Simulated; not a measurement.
**BaMn2As2: parallel and opposed starts**

A self-consistent run ends on one state, which hangs on the start. Several orders of BaMn2As2 are therefore started and their energies compared.

Program: an electronic-structure code. Level of theory: PBE; plane-wave spin-polarised DFT, collinear, PAW, self-consistent single point; PAW set soft_1. Results are calculated unless marked as measured.

The experiments to compare with:

“Large resistivity change and phase transition in LiMnAs” (2013, arxiv:1307.6404) quotes from earlier work for BaMn2As2 (literature value, 10 K): moment (local moment per Mn) 3.88 μB [literature value quoted in the paper's theory part].

Report form: the programs' logs are mostly left out.

In doubt: couplings from runs with rigid moments are approximate, which bears on exchange couplings and what follows from them.

## (1) Set-up

It takes space group I4/mmm (No. 139, tetragonal). Conventional cell: a = 4.264 Å, b = 4.264 Å, c = 13.381 Å, α = 90.00°, β = 90.00°, γ = 90.00°. Nearest to Ba lie 8 As at 3.54 Å. Mn has 4 As at 2.61 Å nearest. Nearest to As lie 4 Mn at 2.61 Å and 4 Ba at 3.54 Å. Farther neighbours are not listed.

## (2) Order 1, typed as ferro ++

The density is converged from the given moments; the state reached depends on that start.

All moments start parallel, the simplest order.

input.yaml

```yaml
crystal:
  lattice:
    - [-2.1318397545, 2.1318397545, 6.6904855244]
    - [2.1318397545, -2.1318397545, 6.6904855244]
    - [2.1318397545, 2.1318397545, -6.6904855244]
  atoms:
    - { symbol: Ba, position: [0.0, 0.0, 0.0] }
    - { symbol: Mn, position: [0.75, 0.25, 0.5], spin: 3.5 }
    - { symbol: Mn, position: [0.25, 0.75, 0.5], spin: 3.5 }
    - { symbol: As, position: [0.63807672, 0.63807672, 0.0] }
    - { symbol: As, position: [0.36192328, 0.36192328, 0.0] }
magnetization:
  spin_polarized: true
kpoints:
  mp_grid: { grid: [10, 10, 10] }
hamiltonian:
  xc: pbe
  pseudopotentials: { kind: paw, paw: { folder: soft_1 } }
scf:
  occupations: { method: fermi_dirac, width: 0.05 }
  lower_state_search: "off"
checkpoint:
  write: ground.run
  compress: false
  write_wavefunctions: false
  write_every: 100000
```

On the command line:

```bash
$ dft run input.yaml --threads 4 --pin off --max-ram 8192MiB --backend cpu --events-out ev --progress --plain --runs-dir out
```

Wall time 14 s (4 threads of Intel Xeon 6975P-C (Granite Rapids), shared host); peak memory 1 GiB.

Site moment by atom:

| atom | site moment (μB) |
| --- | --- |
| Ba1 | 0.05 |
| Mn2 | 3.62 |
| Mn3 | 3.62 |
| As4 | -0.07 |
| As5 | -0.07 |

The run ends ferromagnetic, with moments up to 3.62 μB.

## (3) Start 2: antiferro +−

Opposed moments come next; the k mesh has the same density, so that energies compare.

input.yaml: that of step 2 with these lines changed.

```diff
@@ -8,3 +8,3 @@
     - { symbol: Mn, position: [0.75, 0.25, 0.5], spin: 3.5 }
-    - { symbol: Mn, position: [0.25, 0.75, 0.5], spin: 3.5 }
+    - { symbol: Mn, position: [0.25, 0.75, 0.5], spin: -3.5 }
     - { symbol: As, position: [0.63807672, 0.63807672, 0.0] }
@@ -26 +26,6 @@
   write_every: 100000
+output:
+  write_density: true
+  write_potential: true
+  elf: true
+  volumetric_format: npy
```

The job ended after 21 s (4 threads; peak memory 1.1 GiB; 82 s of CPU time).

Site moment by atom:

| atom | site moment (μB) |
| --- | --- |
| Ba1 | 0.00 |
| Mn2 | 3.70 |
| Mn3 | -3.70 |
| As4 | 0.00 |
| As5 | 0.00 |

The run ends antiferromagnetic, with moments up to 3.70 μB, 154 meV an atom below the first run in free energy.

Spin density in the ac plane of the conventional cell at fractional y = 0.000, with atoms of Ba and Mn and As within 0.2 Å of it.

Ten even steps from '_' (-5.4 e/Å³) to '@' (5.4 e/Å³), each cell a mean:
```
++++++++++++++++++++++++++++
++++++++++++++++++++++++++++
++++++++++++++++++++++++++++
++++++++++++++++++++++++++++
++++++++++++++++++++++++++++
++++++++++**%%@@##++++++++++
++++++++++++##%%**++++++++++
++++==++++++++++++++++====++
++++======++++++++++======++
++++======++++++++========++
++++++++++++++++++++++++++++
++++++++++++++++++++++++++++
++++++++++++++++++++++++++++
++++++++++++++++++++++++++++
++++++++++++++++++++++++++++
++++++++++========++++++++++
++++++++==============++++++
++++======--..__::======++++
++++========::..--========++
++++======================++
++++++================++++++
++++++++++++++++++++++++++++
++++++++++++++++++++++++++++
++++++++++++++++++++++++++++
```
Columns run along a (4.3 Å), rows up along c (13.4 Å), edges of the conventional cell, whose origin can differ from the input's. Atoms in or near the plane, at fractional coordinates: Ba at (0.00, 0.00), Mn at (0.50, 0.75), Mn at (0.50, 0.25), As at (0.00, 0.64), As at (0.00, 0.36).

Valence density in the ac plane of the conventional cell at fractional y = 0.000, with atoms of Ba and Mn and As within 0.2 Å of it. It is the smooth field of the valence electrons, not physical close to the nuclei.

Ten steps, logarithmic in the rise over the least value, from '0' (0 e/Å³) to '9' (34 e/Å³), each cell a mean:
```
23320000001232
22110000000122
00000000000000
00000000000000
00001234310000
00002588741000
11112578631111
64211122111135
97311000001259
64210000001135
11100000000011
00000000000000
00000000000000
21100000000112
86310000001247
97311000001258
32111234311123
11112588741111
00002578631000
00000122110000
00000000000000
11000000000001
33210000000123
22321000001332
```
Columns run along a (4.3 Å), rows up along c (13.4 Å), edges of the conventional cell, whose origin can differ from the input's. Atoms in or near the plane, at fractional coordinates: Ba at (0.00, 0.00), Mn at (0.50, 0.75), Mn at (0.50, 0.25), As at (0.00, 0.64), As at (0.00, 0.36).

ELF in the ac plane of the conventional cell at fractional y = 0.000, with atoms of Ba and Mn and As within 0.2 Å of it. It is the smooth field of the valence electrons, not physical close to the nuclei.

Values, 24 rows by 14 columns, each cell a mean:
```
0.27 0.53 0.82 0.77 0.43 0.10 0.03 0.03 0.04 0.22 0.62 0.83 0.72 0.36
0.79 0.77 0.66 0.40 0.15 0.06 0.07 0.08 0.06 0.08 0.25 0.53 0.73 0.78
0.29 0.23 0.14 0.08 0.09 0.13 0.16 0.16 0.14 0.11 0.08 0.10 0.18 0.27
0.05 0.06 0.09 0.13 0.16 0.17 0.17 0.17 0.17 0.17 0.15 0.11 0.08 0.05
0.15 0.16 0.17 0.17 0.17 0.23 0.31 0.34 0.28 0.20 0.16 0.17 0.17 0.15
0.34 0.33 0.26 0.17 0.24 0.46 0.65 0.70 0.57 0.35 0.18 0.21 0.30 0.34
0.56 0.56 0.50 0.31 0.22 0.38 0.57 0.62 0.49 0.29 0.23 0.41 0.54 0.56
0.35 0.47 0.60 0.58 0.38 0.23 0.23 0.24 0.22 0.28 0.49 0.62 0.56 0.40
0.10 0.24 0.55 0.67 0.61 0.40 0.22 0.18 0.29 0.51 0.66 0.64 0.41 0.14
0.42 0.54 0.67 0.71 0.62 0.39 0.19 0.15 0.27 0.51 0.68 0.70 0.62 0.47
0.68 0.68 0.66 0.57 0.40 0.19 0.08 0.06 0.12 0.28 0.49 0.62 0.68 0.68
0.32 0.30 0.26 0.20 0.11 0.05 0.03 0.02 0.03 0.08 0.15 0.23 0.28 0.32
0.45 0.43 0.38 0.29 0.17 0.08 0.03 0.03 0.05 0.11 0.23 0.34 0.41 0.44
0.68 0.70 0.71 0.66 0.49 0.26 0.11 0.08 0.16 0.36 0.58 0.69 0.71 0.69
0.27 0.42 0.62 0.70 0.64 0.42 0.22 0.17 0.30 0.53 0.69 0.68 0.55 0.33
0.13 0.27 0.55 0.66 0.57 0.35 0.20 0.17 0.25 0.45 0.63 0.64 0.43 0.17
0.47 0.55 0.61 0.51 0.30 0.24 0.31 0.34 0.27 0.24 0.39 0.58 0.59 0.50
0.52 0.51 0.42 0.24 0.23 0.44 0.64 0.70 0.56 0.33 0.20 0.33 0.48 0.52
0.27 0.26 0.22 0.17 0.22 0.40 0.57 0.62 0.50 0.31 0.17 0.19 0.25 0.27
0.11 0.13 0.15 0.16 0.16 0.19 0.23 0.24 0.21 0.17 0.16 0.16 0.14 0.12
0.05 0.05 0.07 0.10 0.14 0.17 0.18 0.17 0.17 0.16 0.12 0.09 0.06 0.05
0.48 0.41 0.27 0.13 0.08 0.10 0.13 0.14 0.12 0.08 0.08 0.18 0.33 0.46
0.74 0.79 0.77 0.55 0.22 0.06 0.05 0.06 0.05 0.11 0.37 0.68 0.81 0.77
0.11 0.36 0.79 0.81 0.50 0.11 0.02 0.02 0.04 0.26 0.68 0.85 0.65 0.19
```
Columns run along a (4.3 Å), rows up along c (13.4 Å), edges of the conventional cell, whose origin can differ from the input's. Atoms in or near the plane, at fractional coordinates: Ba at (0.00, 0.00), Mn at (0.50, 0.75), Mn at (0.50, 0.25), As at (0.00, 0.64), As at (0.00, 0.36).

## (4) Start 3: antiferro q=(0,1/2,0) +−+−

Wavevectors q are in fractions of the reciprocal vectors of the first cell as typed.

This order needs a doubled cell of 10 atoms.

input.yaml, the sections that differ from step 3:

```yaml
crystal:
  lattice:
    - [-2.1318397545, 2.1318397545, 6.6904855244]
    - [4.263679509, -4.263679509, 13.3809710488]
    - [2.1318397545, 2.1318397545, -6.6904855244]
  atoms:
    - { symbol: Ba, position: [0.0, 0.0, 0.0] }
    - { symbol: Ba, position: [0.0, 0.5, 0.0] }
    - { symbol: Mn, position: [0.75, 0.125, 0.5], spin: 3.5 }
    - { symbol: Mn, position: [0.75, 0.625, 0.5], spin: -3.5 }
    - { symbol: Mn, position: [0.25, 0.375, 0.5], spin: 3.5 }
    - { symbol: Mn, position: [0.25, 0.875, 0.5], spin: -3.5 }
    - { symbol: As, position: [0.63807672, 0.31903836, 0.0] }
    - { symbol: As, position: [0.63807672, 0.81903836, 0.0] }
    - { symbol: As, position: [0.36192328, 0.18096164, 0.0] }
    - { symbol: As, position: [0.36192328, 0.68096164, 0.0] }
kpoints:
  mp_grid: { grid: [10, 5, 10] }
# magnetization, hamiltonian, scf, checkpoint: as in step 3
# output: removed
```

The job ended after 35 s (4 threads; peak memory 3.3 GiB).

Site moment by atom:

| atom | site moment (μB) |
| --- | --- |
| Ba1 | 0.00 |
| Ba2 | 0.00 |
| Mn3 | 3.71 |
| Mn4 | -3.71 |
| Mn5 | 3.71 |
| Mn6 | -3.71 |
| As7 | 0.00 |
| As8 | 0.00 |
| As9 | 0.00 |
| As10 | 0.00 |

The run ends antiferromagnetic, with moments up to 3.71 μB, 81.8 meV an atom below the first run in free energy.

## (5) Start 4: antiferro q=(0,0,1/2) +−+−

A self-consistent run from these starting moments shows which magnetic state they lead to.

The cell is doubled to 10 atoms to hold this order.

This run holds the same structure in another cell (b 14.677 → 7.338 Å, c 7.338 → 14.677 Å).

input.yaml, the sections that differ from step 4:

```yaml
crystal:
  lattice:
    - [-2.1318397545, 2.1318397545, 6.6904855244]
    - [2.1318397545, -2.1318397545, 6.6904855244]
    - [4.263679509, 4.263679509, -13.3809710488]
  atoms:
    - { symbol: Ba, position: [0.0, 0.0, 0.0] }
    - { symbol: Ba, position: [0.0, 0.0, 0.5] }
    - { symbol: Mn, position: [0.75, 0.25, 0.25], spin: 3.5 }
    - { symbol: Mn, position: [0.75, 0.25, 0.75], spin: -3.5 }
    - { symbol: Mn, position: [0.25, 0.75, 0.25], spin: 3.5 }
    - { symbol: Mn, position: [0.25, 0.75, 0.75], spin: -3.5 }
    - { symbol: As, position: [0.63807672, 0.63807672, 0.0] }
    - { symbol: As, position: [0.63807672, 0.63807672, 0.5] }
    - { symbol: As, position: [0.36192328, 0.36192328, 0.0] }
    - { symbol: As, position: [0.36192328, 0.36192328, 0.5] }
kpoints:
  mp_grid: { grid: [10, 10, 5] }
# magnetization, hamiltonian, scf, checkpoint: as in step 4
```

Wall time 23 s (4 threads); peak memory 2.6 GiB.

The run ends antiferromagnetic, with moments up to 3.71 μB, 103 meV an atom below the first run in free energy.

## (6) Ranking

Lowest of the starts tried; no proof of the ground state. Ranking, by row:

| typed order | final state | order kept | energy over the lowest (meV an atom) | energy (meV a magnetic atom) | largest moment (μB) | net moment (μB a cell) | atoms |
| --- | --- | --- | --- | --- | --- | --- | --- |
| antiferro +- | antiferromagnetic | yes | 0 | 0 | 3.701 | 0 | 5 |
| antiferro q=(0,0,1/2) +-+- | antiferromagnetic | yes | 51.67 | 129.2 | 3.706 | 0 | 10 |
| antiferro q=(0,1/2,0) +-+- | antiferromagnetic | yes | 72.49 | 181.2 | 3.71 | 0 | 10 |
| ferro ++ | ferromagnetic | yes | 154.2 | 385.6 | 3.616 | 7.794 | 5 |

## (7) Do the couplings give these energies?

Couplings from a run on the lowest state (rigid moments), for some of the shells:

| pair | distance (Å) | mean J (meV) | range within the shell (meV) |
| --- | --- | --- | --- |
| Mn–Mn | 3.01 | -51.6 | 0 |
| Mn–Mn | 4.26 | -17.1 | 0 |
| Mn–Mn | 6.03 | 0.774 | 0 |
| Mn–Mn | 6.69 | -5.53 | 0 |
| Mn–Mn | 6.74 | 0.504 | 0 |
| Mn–Mn | 7.34 | -0.802 | 0 |
| Mn–Mn | 7.93 | -0.635 | 1.3 |
| Mn–Mn | 8.53 | 0.268 | 0 |

With E = −Σ J e·e over ordered pairs, summed pair by pair out to 11.25 Å, the orders cost (meV a magnetic atom):

| typed order | self-consistent | from the couplings |
| --- | --- | --- |
| antiferro +- | 0.0 | 0.0 |
| antiferro q=(0,0,1/2) +-+- | 129.2 | 77.9 |
| antiferro q=(0,1/2,0) +-+- | 181.2 | 153.0 |
| ferro ++ | 385.6 | 435.2 |

## (8) Outcome

```yaml
lowest_state_found: antiferromagnetic (typed antiferro +−)
largest_site_moment_in_that_state: 3.70 μB
net_moment_a_cell_in_that_state: 0 μB
next_state: antiferromagnetic, 129 meV a magnetic atom higher
```

**Reading.** Of the runs that finished, the antiferromagnetic state from the start «antiferro +−» lies lowest, with moments up to 3.70 μB, 129 meV a magnetic atom below the next, another antiferromagnetic state. The moments on Mn change by no more than 3 % between the orders, so they keep their size. The couplings rank the orders as the self-consistent runs do; the largest miss is 51.2 meV, on an order at 129 meV.

**Limits.** Only free energies at a smearing of 0.05 eV are compared; with states at the Fermi level the differences shift at zero width. Only the starts of this study were tried; further patterns, canted and longer-period orders are not in the ranking. Computed site moments are spin alone, inside a sphere; measured ones hold the orbital part as well. The cell is a computed entry of a database, at its computed volume; whether it is the phase that this substance takes at low temperature was not checked, so the results belong to this structure alone. The program's own search for lower states was off in the run that this rests on.

Computed beside measured:

| quantity | measured | PBE |
| --- | --- | --- |
| moment (Mn) (μB) | 3.88 | 3.70 (-4.6 %) |

Measured values from arxiv:1307.6404 (2013).

How well it matches: The moment is off by -4.6 %. No cell relaxation is part of this session.

[Logs and program files are shortened in this print: banners, set-up blocks, solver, clock and traceback lines can be left out without a mark of their own.]

[Logs are printed without paths, hosts, clocks, repeated set-up lines and the standing remarks that a program may print on its own settings, such as how far it seeks lower states.]

[Hosts, paths, dates, database ids (printed as entryN), source tags and the programs' standing remarks are cut or masked in the printed files.]

[Where a cell is said to come from a database of computed structures, the database is the Materials Project.]
